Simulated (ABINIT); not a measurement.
# A GW chain in ABINIT: Ca2Pb (Fm-3m), part 2 of 2

How does a plane-wave GW calculation on Ca2Pb (Fm-3m) run from the first input to the gap?

ABINIT 10.8.3; LDA and many-body steps on it, plane waves. Known limits of the many-body steps: not at the basis limit; exchange with frozen shells missing; mesh may overstate the screening; no spin-orbit coupling; coarse k mesh.

So far. Step 2 (Ground state): The gap is indirect, with the least direct gap 0.05 eV higher. Step 3 (Empty states on the mesh, 2×2×2 mesh, 97 bands): On this mesh the gap is 0.672 eV.

### Step 4. Screening, 2×2×2 mesh, 89 bands, screening to 106.1 eV

The RPA dielectric matrix is built and inverted for each q.

This step: RPA screening on LDA, plane waves, norm-conserving pseudopotentials.

run.abi

```
acell 3*1.0 Angstrom
rprim 
  0.000000000000 3.801573480000 3.801573480000
  3.801573480000 0.000000000000 3.801573480000
  3.801573480000 3.801573480000 0.000000000000
ntypat 2
znucl 20 82
natom 3
typat 1 1 2
xred 
  0.750000000000 0.750000000000 0.750000000000
  0.250000000000 0.250000000000 0.250000000000
  0.000000000000 0.000000000000 0.000000000000
pp_dirpath "pseudos"
pseudos "Ca.upf, Pb.upf"
ecut 30
ngkpt 2 2 2
nshiftk 1
shiftk 0 0 0
kptopt 1
chksymbreak 0
istwfk *1
occopt 1
irdwfk 1
optdriver 3
nband 89
ecuteps 3.9
inclvkb 2
awtr 1
symchi 1
indata_prefix "in"
outdata_prefix "out"
tmpdata_prefix "tmp"
```

Launch:

```console
$ OMP_NUM_THREADS=1 mpirun -n 4 abinit run.abi > log
```

Numbers of over 12 decimals in the logs are rounded to 6 here.

The program printed:

```text
.Version 10.8.3 of ABINIT. v10.8.2 released Aug 2026.

 Symmetries : space group Fm -3 m (#225); Bravais cF (face-center cubic)
[... echo of the input left out ...]
== DATASET  1 ==================================================================
-   mpi_nproc: 4, omp_nthreads: 1 (-1 if OMP is not activated)

--- !DatasetInfo
iteration_state: {dtset: 1, }
dimensions: {natom: 3, nkpt: 3, mband: 89, nsppol: 1, nspinor: 1, nspden: 1, mpw: 5817, }
cutoff_energies: {ecut:  30.0, pawecutdg:  -1.0, }
electrons: {nelect:   3.40000000E+01, charge:   0.00000000E+00, occopt:   1.00000000E+00, tsmear:   1.00000000E-02, }

 SCREENING: Calculation of the susceptibility and dielectric matrices

 Based on a program developped by R.W. Godby, V. Olevano, G. Onida, and L. Reining.
 Incorporated in ABINIT by V. Olevano, G.-M. Rignanese, and M. Torrent.
.Using double precision arithmetic ; gwpc =  8

[... cell and pseudopotentials left out ...]
--------------------------------------------------------------------------------

 ==== K-mesh for the wavefunctions ====
 Number of points in the irreducible wedge :     3
[... list of points left out ...]
 Together with 48 symmetry operations and time-reversal symmetry
 yields     8 points in the full Brillouin Zone.

 ==== Q-mesh for the screening function ====
 Number of points in the irreducible wedge :     3
[... list of points left out ...]
 Together with 48 symmetry operations and time-reversal symmetry
 yields     8 points in the full Brillouin Zone.

 setmesh: FFT mesh size selected  =    36x   36x   36
          total number of points  =        46656

 vcoul_init : cutoff-mode = AUXILIARY_FUNCTION
 q-points for optical limit:   1
     1)      0.000010    0.000020    0.000030

- screening: taking advantage of time-reversal symmetry
- Maximum band index for partially occupied states nbvw = 17
- Remaining bands to be divided among processors   nbcw = 72
- Number of bands treated by each node ~18

 Number of electrons calculated from density =   34.0000; Expected =   34.0000
 average of density, n =  0.045852
 r_s =    1.7332
 omega_plasma =   20.6555 [eV]

 calculating chi0 at frequencies [eV] :
  1    0.000000E+00    0.000000E+00
  2    0.000000E+00    2.065555E+01

--------------------------------------------------------------------------------
  q-point number  1        q = ( 0.000000, 0.000000, 0.000000) [r.l.u.]
--------------------------------------------------------------------------------
[... chi0 elements left out ...]
 For q-point:  0.000010 0.000020 0.000030
  dielectric constant =  59.6247
  dielectric constant without local fields =  77.6069

  Average fulfillment of the sum rule on Im[epsilon] for q-point    1 :     57.33  [%]
[... wings left out ...]
  q-point number  2        q = ( 0.500000, 0.000000, 0.000000) [r.l.u.]
--------------------------------------------------------------------------------
[... chi0 elements left out ...]
  Average fulfillment of the sum rule on Im[epsilon] for q-point    2 :     65.74  [%]

 [... 1 further q-points ...]
```

Wall time 14 s (4 MPI ranks of Arm Neoverse N1, shared host); peak memory 0.77 GiB.

Numbers from this step:

| Quantity | Value |
| --- | --- |
| ε∞ with local fields, on this mesh, along the program's q direction | 59.62 |
| the same without local fields | 77.61 |
| plasma frequency | 20.66 eV |
| plane waves in the screening matrix | 283 |

Local fields lower ε∞ by 23 %. On a Γ-centred mesh this coarse the value itself is usually too large, while a short band sum pulls it down.

### Step 5. Self-energy, 2×2×2 mesh, 89 bands, screening to 106.1 eV

The self-energy is evaluated for the states that the input lists, and the levels follow from it, in one-shot runs by the linearised quasiparticle equation.

This step: G0W0 on LDA, plane waves, norm-conserving pseudopotentials.

Changes to run.abi since step 4:

```diff
@@ -24,8 +24,19 @@
 irdwfk 1
-optdriver 3
+optdriver 4
 nband 89
+gwcalctyp 0
+ecutsigx 30
+symsigma 1
+nkptgw 3
+kptgw 
+  0.5000000000 0.0000000000 0.0000000000
+  0.5000000000 0.5000000000 0.0000000000
+  0.0000000000 0.0000000000 0.0000000000
+bdgw 
+  16 20
+  16 19
+  15 20
 ecuteps 3.9
-inclvkb 2
-awtr 1
-symchi 1
+irdscr 1
+ppmodel 1
 indata_prefix "in"
```

The program printed:

```text
.Version 10.8.3 of ABINIT. v10.8.2 released Aug 2026.

 Symmetries : space group Fm -3 m (#225); Bravais cF (face-center cubic)
[... echo of the input left out ...]
== DATASET  1 ==================================================================
-   mpi_nproc: 4, omp_nthreads: 1 (-1 if OMP is not activated)

--- !DatasetInfo
iteration_state: {dtset: 1, }
dimensions: {natom: 3, nkpt: 3, mband: 89, nsppol: 1, nspinor: 1, nspden: 1, mpw: 5817, }
cutoff_energies: {ecut:  30.0, pawecutdg:  -1.0, }
electrons: {nelect:   3.40000000E+01, charge:   0.00000000E+00, occopt:   1.00000000E+00, tsmear:   1.00000000E-02, }

 SIGMA: Calculation of the GW corrections

 Based on a program developped by R.W. Godby, V. Olevano, G. Onida, and L. Reining.
 Incorporated in ABINIT by V. Olevano, G.-M. Rignanese, and M. Torrent.
.Using double precision arithmetic ; gwpc =  8

[... cell and pseudopotentials left out ...]
--------------------------------------------------------------------------------

 ==== K-mesh for the wavefunctions ====
 Number of points in the irreducible wedge :     3
[... list of points left out ...]
 Together with 48 symmetry operations and time-reversal symmetry
 yields     8 points in the full Brillouin Zone.

 ==== Q-mesh for screening function ====
 Number of points in the irreducible wedge :     3
[... list of points left out ...]
 Together with 48 symmetry operations and time-reversal symmetry
 yields     8 points in the full Brillouin Zone.

 vcoul_init : cutoff-mode = AUXILIARY_FUNCTION
 q-points for optical limit:   1
     1)      0.000010    0.000020    0.000030
 setmesh: FFT mesh size selected  =    50x   50x   50
          total number of points  =       125000

 Number of electrons calculated from density =   34.0000; Expected =   34.0000
 average of density, n =  0.045852
 r_s =    1.7332
 omega_plasma =   20.6555 [eV]

 === KS Band Gaps ===
  >>>> For spin  1
   Minimum direct gap =   0.7222 [eV], located at k-point      :   0.5000  0.5000  0.0000
   Fundamental gap    =   0.6721 [eV], Top of valence bands at :   0.5000  0.0000  0.0000
                                       Bottom of conduction at :   0.5000  0.5000  0.0000
 SIGMA fundamental parameters:
 PLASMON POLE MODEL  1
 number of plane-waves for SigmaX                 5817
 number of plane-waves for SigmaC and W            283
 number of plane-waves for wavefunctions          5817
 number of bands                                    89
 number of independent spin polarizations            1
 number of spinorial components                      1
 number of k-points in IBZ                           3
 number of q-points in IBZ                           3
 number of symmetry operations                      48
 number of k-points in BZ                            8
 number of q-points in BZ                            8
 number of frequencies for dSigma/dE                 9
 frequency step for dSigma/dE [eV]                0.25
 number of omega for Sigma on real axis              0
 max omega for Sigma on real axis  [eV]           0.00
 zcut for avoiding poles [eV]                     0.10

 EPSILON^-1 parameters (SCR file):
 dimension of the eps^-1 matrix on file            283
 dimension of the eps^-1 matrix used               283
 number of plane-waves for wavefunctions          5817
 number of bands                                    89
 number of q-points in IBZ                           3
 number of frequencies                               2
 number of real frequencies                          1
 number of imag frequencies                          1

 matrix elements of self-energy operator (all in [eV])

 Perturbative Calculation

--- !SelfEnergy_ee
iteration_state: {dtset: 1, }
kpoint     : [   0.500,    0.000,    0.000, ]
spin       : 1
KS_gap     :    2.080
QP_gap     :    2.736
Delta_QP_KS:    0.656
data: !SigmaeeData |
     Band     E0 <VxcDFT>   SigX SigC(E0)      Z dSigC/dE  Sig(E)    E-E0       E
       16   3.272 -10.570 -11.729   1.164   0.780  -0.281 -10.566   0.004   3.276
       17   3.272 -10.570 -11.729   1.164   0.780  -0.281 -10.566   0.004   3.276
       18   5.351  -9.165  -4.494  -3.823   0.778  -0.285  -8.505   0.660   6.012
       19   5.525 -10.666  -5.051  -4.218   0.762  -0.312  -9.601   1.065   6.590
       20   5.525 -10.666  -5.051  -4.218   0.762  -0.312  -9.601   1.065   6.590

--- !SelfEnergy_ee
iteration_state: {dtset: 1, }
kpoint     : [   0.500,    0.500,    0.000, ]
spin       : 1
KS_gap     :    0.722
QP_gap     :    1.500
Delta_QP_KS:    0.778
data: !SigmaeeData |
     Band     E0 <VxcDFT>   SigX SigC(E0)      Z dSigC/dE  Sig(E)    E-E0       E
       16   3.222  -9.967 -11.595   1.328   0.783  -0.277 -10.202  -0.236   2.986
       17   3.222  -9.967 -11.595   1.328   0.783  -0.277 -10.202  -0.236   2.986
       18   3.944  -7.924  -3.696  -3.539   0.786  -0.272  -7.382   0.542   4.486
       19   4.752 -10.350  -5.027  -4.022   0.768  -0.302  -9.351   0.999   5.752

--- !SelfEnergy_ee
iteration_state: {dtset: 1, }
kpoint     : [   0.000,    0.000,    0.000, ]
spin       : 1
KS_gap     :    1.100
QP_gap     :    1.469
Delta_QP_KS:    0.369
data: !SigmaeeData |
     Band     E0 <VxcDFT>   SigX SigC(E0)      Z dSigC/dE  Sig(E)    E-E0       E
       15   3.056 -10.529 -11.430   1.046   0.779  -0.283 -10.416   0.113   3.169
       16   3.056 -10.529 -11.430   1.046   0.779  -0.283 -10.416   0.113   3.169
       17   3.056 -10.529 -11.430   1.046   0.779  -0.283 -10.416   0.113   3.169
       18   4.156  -8.714  -4.718  -3.387   0.792  -0.262  -8.232   0.482   4.638
       19   5.088 -11.732  -5.682  -4.302   0.758  -0.320 -10.408   1.325   6.413
       20   5.088 -11.732  -5.682  -4.302   0.758  -0.320 -10.408   1.325   6.413

 New Fermi energy :        1.426260E-01 Ha ,    3.881052E+00 eV

 === QP Band Gaps ===
  >>>> For spin  1
   Minimum direct gap =   1.4692 [eV], located at k-point      :   0.0000  0.0000  0.0000
   Fundamental gap    =   1.2101 [eV], Top of valence bands at :   0.5000  0.0000  0.0000
                                       Bottom of conduction at :   0.5000  0.5000  0.0000

== END DATASET(S) ==============================================================
================================================================================

 -outvars: echo values of variables after computation  --------
           etotal      0.0000000000E+00
            nband          89
             nkpt           3
          spgroup         225
 [... the other variables as echoed above ...]

 Calculation completed.
```

Wall time 15 s (4 MPI ranks); peak memory 0.85 GiB.

This step gave:

```
G0W0 gap on the points computed              : 1.21 eV
starting gap on the mesh                     : 0.6721 eV
k of the valence top                         : 0.5, 0, 0
k of the conduction bottom                   : 0.5, 0.5, 0
Z at the valence top                         : 0.78
Z at the conduction bottom                   : 0.786
least direct G0W0 gap on the computed points : 1.469 eV
```

The gap on the mesh goes from 0.67 eV to 1.21 eV, a correction of +0.54 eV.

Limits: finite bands, cutoff and mesh; model gap, bands may invert with spin-orbit coupling; exchange with frozen shells missing; no spin-orbit coupling; coarse k mesh. v1 is the top filled band, c1 the lowest empty one. The levels before and after the correction (eV, zero at the valence-band top of each column):

|  | conduction bottom | valence top |
| --- | --- | --- |
| Kohn-Sham | 0.67 | 0.00 |
| G0W0 | 1.21 | 0.00 |

|  | level | energy (eV) |
| --- | --- | --- |
| Kohn-Sham | (0.5 0 0) v2-v1 | 0.000 |
| Kohn-Sham | (0.5 0 0) c1 | 2.079 |
| Kohn-Sham | (0.5 0 0) c2-c3 | 2.253 |
| Kohn-Sham | (0.5 0.5 0) v2-v1 | -0.050 |
| Kohn-Sham | (0.5 0.5 0) c1 | 0.672 |
| Kohn-Sham | (0.5 0.5 0) c2 | 1.481 |
| G0W0 | (0.5 0 0) v2-v1 | 0.000 |
| G0W0 | (0.5 0 0) c1 | 2.736 |
| G0W0 | (0.5 0 0) c2-c3 | 3.314 |
| G0W0 | (0.5 0.5 0) v2-v1 | -0.290 |
| G0W0 | (0.5 0.5 0) c1 | 1.210 |
| G0W0 | (0.5 0.5 0) c2 | 2.476 |

### Step 6. Where the time went

Times are wall times on 4 MPI ranks of Arm Neoverse N1, shared host, good to a factor of about two.

| step | time | share | memory (GiB) |
| --- | --- | --- | --- |
| ground state | 53 s | 45 % | 0.4 |
| empty states on the mesh | 37 s | 31 % | 0.32 |
| screening | 14 s | 11 % | 0.77 |
| self-energy | 15 s | 12 % | 0.85 |

### Step 7. Results

| Property | Result |
| --- | --- |
| LDA gap | 0.67 eV, indirect |
| G0W0 gap on the mesh | 1.21 eV |
| GW settings | 2×2×2 mesh, 89 bands, screening to 106.1 eV, Godby-Needs plasmon pole |
| known limits | not at the basis limit; exchange with frozen shells missing; mesh may overstate the screening; no spin-orbit coupling; coarse k mesh |

**Reading.** G0W0 moves the gap on the mesh from 0.67 eV to 1.21 eV (+0.54 eV), with Z of 0.78 and 0.79 at the edges. Local fields lower the RPA ε∞ on this mesh from 77.61 to 59.62; a Γ-centred mesh this coarse tends to raise both, most where the direct gap is narrow, while a short band sum lowers them. Bands and cutoff are finite, so the gap is not at the basis limit. The miss can reach some tenths of an eV and take either sign; the mesh is an error of its own. The 2×2×2 mesh is coarse for this cell, which bears on the long-range parts of exchange and screening. Where an edge is built on 6p states of lead, bismuth or thallium, scalar-relativistic gaps usually stand too wide, by a few tenths to over one eV. The norm-conserving file of at least one element keeps a d shell over frozen s and p shells of the same row. Exchange with those shells is missing from the self-energy, an error of 0.3 to 0.9 eV in cases checked, whose sign depends on which edge lies on those atoms. The RPA ε∞ on this mesh reaches over 25; with a narrow direct gap a coarse mesh can overstate it, and the correction is then too small. The many-body steps are scalar-relativistic: spin-orbit coupling is not in them.

[Paths, hosts, dates, memory and timing lines, banners, echoed tables and standing remarks are left out of the program output.]

[Logs are printed without paths, hosts, clocks, repeated set-up lines and the standing remarks that a program may print on its own settings, such as how far it seeks lower states.]

[Runs of the session that timed out or met a known fault of the program may be left out.]

[Hosts, paths, dates, database ids (printed as entryN), source tags and the programs' standing remarks are cut or masked in the printed files.]

[G0W0 gaps are taken among the corrected bands and points alone; a level outside them can change the order at an edge.]

[Where the unnamed code stands beside ABINIT at settings called matched, ABINIT's density can come from a denser mesh and the files from another edition; pairs whose starting gaps differed by over 0.03 eV were left out, so agreement reads better than it is.]
